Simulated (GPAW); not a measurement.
# Basis-set limit of the G₀W₀ band gap of rocksalt NaI from two screening cutoffs

## Problem

A G₀W₀ gap rises or falls as empty bands and short-wavelength screening terms are added, and the cost grows quickly with both. For NaI, the host crystal of a common scintillator, two affordable runs are available. Can they give the gap of an infinite basis?

The runs start from LDA and use the rocksalt cell measured by diffraction; the starting structure came from the Crystallography Open Database. Bands and screening cutoff were raised together.

| quantity | symbol | value | unit | origin |
| --- | --- | --- | --- | --- |
| origin of the cell | $\text{cell}$ | measured (diffraction) | – | structure |
| k-point mesh of the calculation | $\mathbf{k}$ | 4×4×4 | – | setting of the run |
| band edges on the mesh: valence top, conduction bottom (fractional k); the true edges may lie off the mesh | $\mathbf{k}_v, \mathbf{k}_c$ | (0, 0, 0), (0, 0, 0) | – | computed [1] |
| Kohn-Sham gap on the mesh | $E_g^{KS}$ | 3.345 | eV | computed [1] |
| bands, run 1 | $N_1$ | 71 | – | setting of the run |
| screening cutoff, run 1 | $E^\chi_1$ | 60.0 | eV | setting of the run |
| quasiparticle gap on the mesh, run 1 | $E_{g,1}$ | 5.268 | eV | computed [1] |
| shift of the valence top, run 1 | $\Delta_{v,1}$ | −0.819 | eV | computed [1] |
| bands, run 2 | $N_2$ | 202 | – | setting of the run |
| screening cutoff, run 2 | $E^\chi_2$ | 120 | eV | setting of the run |
| quasiparticle gap on the mesh, run 2 | $E_{g,2}$ | 5.461 | eV | computed [1] |
| shift of the valence top, run 2 | $\Delta_{v,2}$ | −1.131 | eV | computed [1] |
| screening cutoff, run 3 | $E^\chi_3$ | 200 | eV | setting of the run |

[1] Computed: GPAW 26.7.0, G0W0 on LDA, plane waves, PAW.

1. Derive how the error of a quasiparticle energy depends on the cutoff $E_c$ and on the number of bands $N$.
2. Find the limit of the gap from runs 1 and 2, and the change still to come after run 2.
3. Determine how much of the valence edge's drift is left in the gap, and explain why the rest cancels.
4. Compare the limit with the program's extrapolation from three closely spaced cutoffs, the largest being that of run 3. What does this comparison test?

## Solution

### The missing short-wavelength terms

Let $w_s$ be the Coulomb potential of the transition density of a neutral excitation $s$ with energy $\Omega_s$. The part of the G₀W₀ correlation energy of state $i$ that runs over empty states $a$ is

$$\Sigma_i=-\sum_s\sum_a^{\text{empty}}\frac{|\langle a|w_s|i\rangle|^2}{\varepsilon_a+\Omega_s-\varepsilon_i}.$$

The corresponding sum over occupied states is dropped from the tail, because smooth occupied states have few components at large wavenumber.

At large $G$, three approximations are made. The empty state is a free electron, $\varepsilon_a\approx\hbar^2G^2/2m$. The excitation ejects a single electron, so $\Omega_s\approx\hbar^2G^2/2m$, and $\varepsilon_i$ is negligible beside these energies. The electrons respond independently, with strength proportional to their local density $\rho$. The static density response is then

$$\chi(G)=-\frac{2\rho}{\hbar^2G^2/2m}=-\frac{4m\rho}{\hbar^2G^2}.$$

With $v(G)=e^2/(\varepsilon_0G^2)$, the screened part of the interaction is

$$W_p(G)=v^2\chi=-\frac{4m\rho}{\hbar^2}\frac{e^4}{\varepsilon_0^2}\frac{1}{G^6}.$$

A static Coulomb hole would contribute $W_p/2$ at each wavenumber. Keeping $\varepsilon_a$ in the denominator doubles that denominator and leaves $W_p/4$. The terms beyond the cutoff $G_c$ therefore add up to

$$T=\frac14\int_{G>G_c}\frac{d^3G}{(2\pi)^3}\,W_p(G)
=-\frac{m\rho e^4}{2\pi^2\hbar^2\varepsilon_0^2}\int_{G_c}^{\infty}\frac{G^2\,dG}{G^6}
=-\frac{m\rho e^4}{6\pi^2\hbar^2\varepsilon_0^2}\,\frac{1}{G_c^3}.$$

Since $G_c=\sqrt{2mE_c}/\hbar$,

$$T=-\frac{\hbar e^4\rho}{12\sqrt2\,\pi^2\varepsilon_0^2\sqrt m}\,E_c^{-3/2}.$$

In the crystal, $\rho$ is replaced by its average over the state, $\int|\psi_i|^2\rho\,d^3r$. A truncated calculation lacks the negative term $T$, so its energy lies too high:

$$E_i(E_c)=E_{i,\infty}+b_iE_c^{-3/2},\qquad b_i>0.$$

Counting free-electron states in a cell of volume $V$, with two electrons per band, gives

$$N=\frac{V}{(2\pi)^3}\frac{4\pi}{3}G_c^3=\frac{V}{6\pi^2}\left(\frac{2mE_c}{\hbar^2}\right)^{3/2}.$$

The error thus also goes as $1/N$, provided that bands and cutoff rise together. If only one is raised, the other still withholds terms and the energy settles on a false plateau. Here the cutoff doubles, which should multiply $N$ by $2^{3/2}\approx2.8$; the ratio $202/71\approx2.8$ agrees.

### The limit of the gap

The gap is the difference of two such energies, so it follows the same law with $b=b_c-b_v$. The variable $x=E_c^{-3/2}$ changes between the runs by

$$\delta x=(60.0\ \text{eV})^{-3/2}-(120\ \text{eV})^{-3/2}=0.001391\ \text{eV}^{-3/2}.$$

The coefficient is

$$b=\frac{E_{g,1}-E_{g,2}}{\delta x}=\frac{(5.268-5.461)\ \text{eV}}{0.001391\ \text{eV}^{-3/2}}=-139\ \text{eV}^{5/2},$$

and the limit at $x=0$ is

$$E_{g,\infty}=E_{g,2}-b\,(E^\chi_2)^{-3/2}=5.461\ \text{eV}+139\times120^{-3/2}\ \text{eV}=5.567\ \text{eV}.$$

The change still to come after run 2 is

$$\delta=5.567\ \text{eV}-5.461\ \text{eV}=0.11\ \text{eV}.$$

### Partial cancellation between the edges

The Kohn–Sham energy is fixed, so the shift of the valence top carries all of that edge's drift:

$$b_v=\frac{\Delta_{v,1}-\Delta_{v,2}}{\delta x}=\frac{(-0.819+1.131)\ \text{eV}}{0.001391\ \text{eV}^{-3/2}}=224\ \text{eV}^{5/2},$$

$$\Delta_{v,\infty}=-1.131\ \text{eV}-224\times120^{-3/2}\ \text{eV}=-1.30\ \text{eV}.$$

The share left in the gap is

$$\left|\frac{b}{b_v}\right|=\frac{139}{224}=0.62.$$

The conduction edge has $b_c=b+b_v=85\ \text{eV}^{5/2}$. Both edges sink as the basis grows, but the valence edge sinks faster and the gap opens. This is the order expected from the density average: the valence top consists mainly of iodine 5p orbitals, where the valence density is high, while the conduction bottom is more spread out.

| step | symbol | value | unit |
| --- | --- | --- | --- |
| change of the variable between the runs | $\delta x$ | 0.001391 | eV^(-3/2) |
| coefficient for the gap | $b$ | −139 | eV^(5/2) |
| limit of the gap | $E_{g,\infty}$ | 5.567 | eV |
| coefficient for the valence edge | $b_v$ | 224 | eV^(5/2) |
| limit of the valence shift | $\Delta_{v,\infty}$ | −1.30 | eV |
| predicted change from run 2 | $\delta$ | 0.11 | eV |
| share of the valence edge's drift that is left in the gap | $∣b/b_v∣$ | 0.62 | – |

### Comparison with the three-cutoff extrapolation

| quantity | model | reference value | unit | model less reference |
| --- | --- | --- | --- | --- |
| gap, against the program's extrapolated value | 5.567 | 5.581 (a) | eV | −0.014 |
| change from run 2 | 0.11 | 0.12 (a) | eV | −0.010 |

(a) Full calculation, as in [1].

The two-run limit lies 0.014 eV below the program's value of 5.581 eV. The second row shows the same miss, altered by rounding. Put differently, the program's limit requires a drift beyond 120 eV about 13 % larger than the two runs predict.

The program uses the same power law, so the comparison does not test the law independently. It tests whether runs at 60 and 120 eV already lie on the line found at higher cutoffs. For the gap they nearly do, so the two affordable runs can give the infinite-basis gap, to within 0.014 eV of the program's extrapolation.

The imperfect match between band count and cutoff is too small to explain the miss: extrapolating in $1/N$ instead would move the limit by only about 0.001 eV. The full calculation shows that, plotted against $E_c^{-3/2}$, the gap climbs more steeply above 120 eV than between 60 and 120 eV, by somewhat more than a tenth: the 60 eV run is not yet fully asymptotic, and the line drawn through it ends slightly too low. The reference is itself an extrapolation, and closely spaced cutoffs magnify small irregularities in its slope.

The agreement does not vouch for $\Delta_{v,\infty}$. Departures from the law that are common to both edges cancel in the gap but remain in each edge. The full calculation indeed puts the valence edge roughly 0.05 eV lower than the two-run limit.

### Using the gap

In a scintillator, each electron–hole pair costs at least the gap energy, so the deposited energy divided by $E_g$ is an upper bound on the number of pairs. Losses to lattice vibrations put the real number well below this bound. An error of several per cent in the gap is therefore bearable, and even the unextrapolated value of run 2, about 2 % below the limit, would serve.

Comparing the gap with one obtained from direct and inverse photoemission is more demanding, with a useful tolerance of roughly 0.1 eV. The extrapolation is then needed, and its 0.014 eV discrepancy is harmless. The absolute gap is less secure than that, since the limit belongs to these potentials and this 4×4×4 mesh. The LDA starting point commonly leaves the gaps of ionic crystals several tenths of an eV too small, while spin–orbit splitting of the iodine 5p states, not used here, lowers the gap by a few tenths. Extrapolating the basis removes neither error.

Measured cost of this study's runs, whether or not they are used above (GPAW, LDA, NaI, 2 atoms, cutoff 450 eV), all on 4 MPI ranks of Arm Neoverse V2, shared host:

| run | k-mesh | bands | screening cutoff | frequencies | wall time |
| --- | --- | --- | --- | --- | --- |
| SCF | 6×6×6 | – | – | – | 3.5 s |
| states at fixed density | 4×4×4 | 445 | – | – | 9.2 s |
| G0W0 | 4×4×4 | 71 | 60 eV | plasmon pole | 11 s |
| G0W0 | 4×4×4 | 202 | 120 eV | plasmon pole | 36 s |
| G0W0 | 4×4×4 | – | 200 eV | plasmon pole | 5.9 min |

Each time is that of one step. Some steps read the files of earlier runs, which need not all be listed here.
